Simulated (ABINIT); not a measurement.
# TlInTe2 (I4/mcm): modes at Γ and the response to a field, part 3 of 3

Aim: the zone-centre modes of TlInTe2 (I4/mcm).

ABINIT 10.8.3; DFT LDA, scalar-relativistic, plane waves, HGH norm-conserving pseudopotentials.

So far. Step 6 (Linear response at Γ): The acoustic modes at Γ come out as far as 0.3 cm⁻¹ from zero, where they should vanish, a small numerical error; the Born charges miss their sum rule by 0.015 e, which is good. The lowest optical mode is imaginary, 19i cm⁻¹, an instability at this level and on this k mesh. Step 7 (Modes with the sum rule): The rule moves no optical mode by more than 0.1 cm⁻¹. The relaxed cell has a = 8.237, c = 6.951 Å (conventional setting).

## (8) Sum rules set otherwise (asr 0)

Without the rule the raw error of the acoustic modes shows.

anaddb.abi

```
ddb_filepath "gamma_DDB"
output_file "anaddb.abo"
outdata_prefix "anaddb"
asr 0
chneut 0
enunit 2
eivec 1
nph1l 1
qph1l 0.0 0.0 0.0 1.0
dieflag 2
nph2l 3
qph2l 
    1.0 0.0 0.0 0.0
    0.0 0.0 1.0 0.0
    1.0 1.0 1.0 0.0
```

mrgddb.in

```
gamma_DDB
merged
2
dfpt_gammao_DS2_DDB
gso_DDB
```

Run with:

```
$ mrgddb < mrgddb.in > mrgddb.log
$ OMP_NUM_THREADS=1 anaddb anaddb.abi > anaddb.log
```

anaddb.abo, the main output file:

```text
[banners, grids, parts of the stress and lines that vanish by symmetry left out]
-outvars_anaddb: echo values of input variables ----------------------

 Flags :
[...]
Dielectric Tensor and Effective Charges
[...]
Effective charge tensors after
[...]
Phonon wavevector (reduced coordinates) :  0.00000  0.00000  0.00000
 Phonon energies in Hartree :
[...]
Phonon energies in meV     :
- -2.415705E+00 -1.005870E+00  3.380876E-02  3.589726E-02  3.589749E-02
-  3.163340E+00  3.163340E+00  4.447590E+00  4.447590E+00  6.116394E+00
-  6.116394E+00  8.956926E+00  9.219291E+00  9.219291E+00  9.510673E+00
-  1.098472E+01  1.305973E+01  1.577241E+01  1.698370E+01  1.698370E+01
-  1.712036E+01  1.968460E+01  1.968460E+01  2.298010E+01
 Phonon frequencies in cm-1    :
- -1.948397E+01 -8.112888E+00  2.726860E-01  2.895309E-01  2.895328E-01
-  2.551406E+01  2.551406E+01  3.587223E+01  3.587223E+01  4.933205E+01
-  4.933205E+01  7.224248E+01  7.435860E+01  7.435860E+01  7.670875E+01
-  8.859778E+01  1.053339E+02  1.272130E+02  1.369828E+02  1.369828E+02
-  1.380850E+02  1.587670E+02  1.587670E+02  1.853470E+02
 Phonon frequencies in Thz     :
- -5.841148E-01 -2.432183E-01  8.174921E-03  8.679919E-03  8.679974E-03
-  7.648921E-01  7.648921E-01  1.075422E+00  1.075422E+00  1.478938E+00
-  1.478938E+00  2.165775E+00  2.229215E+00  2.229215E+00  2.299671E+00
-  2.656095E+00  3.157830E+00  3.813751E+00  4.106641E+00  4.106641E+00
-  4.139684E+00  4.759715E+00  4.759715E+00  5.556564E+00
 Phonon energies in Kelvin  :
- -2.803309E+01 -1.167264E+01  3.923344E-01  4.165704E-01  4.165731E-01
-  3.670903E+01  3.670903E+01  5.161213E+01  5.161213E+01  7.097781E+01
-  7.097781E+01  1.039408E+02  1.069854E+02  1.069854E+02  1.103668E+02
-  1.274724E+02  1.515519E+02  1.830312E+02  1.970877E+02  1.970877E+02
-  1.986735E+02  2.284303E+02  2.284303E+02  2.666730E+02
[...]
-  1  0.00000000E+00  0.00000000E+00  6.90002590E-04
-     0.00000000E+00  0.00000000E+00  0.00000000E+00
-  2  0.00000000E+00  0.00000000E+00  6.90002590E-04
-     0.00000000E+00  0.00000000E+00  0.00000000E+00
-  3  0.00000000E+00  0.00000000E+00  6.91590938E-04
-     0.00000000E+00  0.00000000E+00  0.00000000E+00
-  4  0.00000000E+00  0.00000000E+00  6.91590938E-04
-     0.00000000E+00  0.00000000E+00  0.00000000E+00
-  5  0.00000000E+00  0.00000000E+00  6.91598019E-04
-     0.00000000E+00  0.00000000E+00  0.00000000E+00
-  6  0.00000000E+00  0.00000000E+00  6.91598019E-04
-     0.00000000E+00  0.00000000E+00  0.00000000E+00
-  7  0.00000000E+00  0.00000000E+00  6.91598019E-04
-     0.00000000E+00  0.00000000E+00  0.00000000E+00
-  8  0.00000000E+00  0.00000000E+00  6.91598019E-04
-     0.00000000E+00  0.00000000E+00  0.00000000E+00
[...]
-  1  0.00000000E+00 -6.91060783E-04  0.00000000E+00
-     0.00000000E+00  0.00000000E+00  0.00000000E+00
-  2  0.00000000E+00 -6.91060783E-04  0.00000000E+00
-     0.00000000E+00  0.00000000E+00  0.00000000E+00
[...]
-     0.00000000E+00  0.00000000E+00  0.00000000E+00
[...]
-     0.00000000E+00  0.00000000E+00  0.00000000E+00
[...]
-     0.00000000E+00  0.00000000E+00  0.00000000E+00
[...]
-     0.00000000E+00  0.00000000E+00  0.00000000E+00
[...]
-  7  0.00000000E+00  0.00000000E+00 -7.16270428E-04
-     0.00000000E+00  0.00000000E+00  0.00000000E+00
-  8  0.00000000E+00  0.00000000E+00  7.16248976E-04
-     0.00000000E+00  0.00000000E+00  0.00000000E+00
[...]
-  1  1.68567895E-05  0.00000000E+00  0.00000000E+00
-     0.00000000E+00  0.00000000E+00  0.00000000E+00
-  2 -1.68567895E-05  0.00000000E+00  0.00000000E+00
-     0.00000000E+00  0.00000000E+00  0.00000000E+00
-  3  1.11718513E-03  0.00000000E+00  0.00000000E+00
-     0.00000000E+00  0.00000000E+00  0.00000000E+00
-  4 -1.11718513E-03  0.00000000E+00  0.00000000E+00
-     0.00000000E+00  0.00000000E+00  0.00000000E+00
[...]
Phonon at Gamma, with non-analyticity in the
[...]
Phonon energies in Hartree :
[...]
Phonon energies in meV     :
- -2.415705E+00 -1.005870E+00  3.380876E-02  3.589726E-02  3.615685E-02
-  3.163340E+00  3.163340E+00  4.447590E+00  5.416193E+00  6.116394E+00
-  6.116394E+00  8.956926E+00  9.219291E+00  9.510673E+00  1.080539E+01
-  1.098472E+01  1.305973E+01  1.577241E+01  1.698370E+01  1.698370E+01
[...]
Phonon frequencies in cm-1    :
[...]
Phonon frequencies in Thz     :
[...]
Phonon energies in Kelvin  :
[...]
Phonon at Gamma, with non-analyticity in the
[...]
Phonon energies in Hartree :
[...]
Phonon energies in meV     :
[...]
Phonon frequencies in cm-1    :
[...]
Phonon frequencies in Thz     :
[...]
Phonon energies in Kelvin  :
[...]
Phonon at Gamma, with non-analyticity in the
[...]
Phonon energies in Hartree :
[...]
Phonon energies in meV     :
[...]
Phonon frequencies in cm-1    :
[...]
Phonon frequencies in Thz     :
[...]
Phonon energies in Kelvin  :
[...]
-  7.097781E+01  1.039408E+02  1.069854E+02  1.103668E+02  1.181471E+02
-  1.274724E+02  1.515519E+02  1.830312E+02  1.970877E+02  1.970877E+02
[...]
-  7  0.00000000E+00  0.00000000E+00 -7.16278433E-04
-     0.00000000E+00  0.00000000E+00  0.00000000E+00
-  8  0.00000000E+00  0.00000000E+00 -7.16240970E-04
-     0.00000000E+00  0.00000000E+00  0.00000000E+00
[...]
;  8 -4.62822966E-04  4.62822966E-04  0.00000000E+00
;     0.00000000E+00  0.00000000E+00  0.00000000E+00
-
```

Elapsed: 0.5 s, on 1 thread of Arm Neoverse V1, shared host.

Numbers from this step:

| Quantity | Value |
| --- | --- |
| lowest optical zone-centre mode | -19.48 cm⁻¹ |

Zone-centre frequencies as printed; negative means imaginary. Modes:

| mode | frequency (cm⁻¹) |
| --- | --- |
| 1 | -19.48 |
| 2 | -8.11 |
| 3 | 0.27 |
| 4 | 0.29 |
| 5 | 0.29 |
| 6 | 25.51 |
| 7 | 25.51 |
| 8 | 35.87 |
| 9 | 35.87 |
| 10 | 49.33 |
| 11 | 49.33 |
| 12 | 72.24 |
| 13 | 74.36 |
| 14 | 74.36 |
| 15 | 76.71 |
| 16 | 88.6 |
| 17 | 105.3 |
| 18 | 127.2 |
| 19 | 137 |
| 20 | 137 |
| 21 | 138.1 |
| 22 | 158.8 |
| 23 | 158.8 |
| 24 | 185.3 |

## (9) Outcome

```yaml
space_group_after_relaxation: I4/mcm
volume_per_atom: 29.5 Å³
highest_optical_zone_centre_mode_no_lo_to_term: 185.3 cm⁻¹
lowest_optical_zone_centre_mode: -19.5 cm⁻¹
highest_mode_moved_by_the_lo_to_term: 168.6 cm⁻¹
mean_high_frequency_dielectric_constant: 15.3
largest_born_charge_in_size_third_of_the_trace: 2.93 e
imaginary_optical_modes_at_the_zone_centre_no_q_mesh_in_this_session: yes
```

At the LDA level the optical modes of TlInTe2 (I4/mcm) at the zone centre (no LO-TO term) run from 19i to 185 cm⁻¹, so the structure is a saddle point. Along the directions run, the highest mode that the macroscopic field moves lies at 169 cm⁻¹. These are harmonic frequencies at zero temperature: anharmonic shifts and linewidths and thermal expansion are left out. Spin-orbit coupling is left out, which can matter for the heavy elements here. The HGH files keep few electrons and have no core correction, which is cheap but rough for In and Tl. The relaxed cell is 9 % smaller in volume than the measured one, and all results belong to that cell.

[Host names and launcher messages were left out of these logs when they were recorded.]

[Logs are printed without paths, hosts, clocks, repeated set-up lines and the standing remarks that a program may print on its own settings, such as how far it seeks lower states.]

[Hosts, paths, dates, database ids (printed as entryN), source tags and the programs' standing remarks are cut or masked in the printed files.]
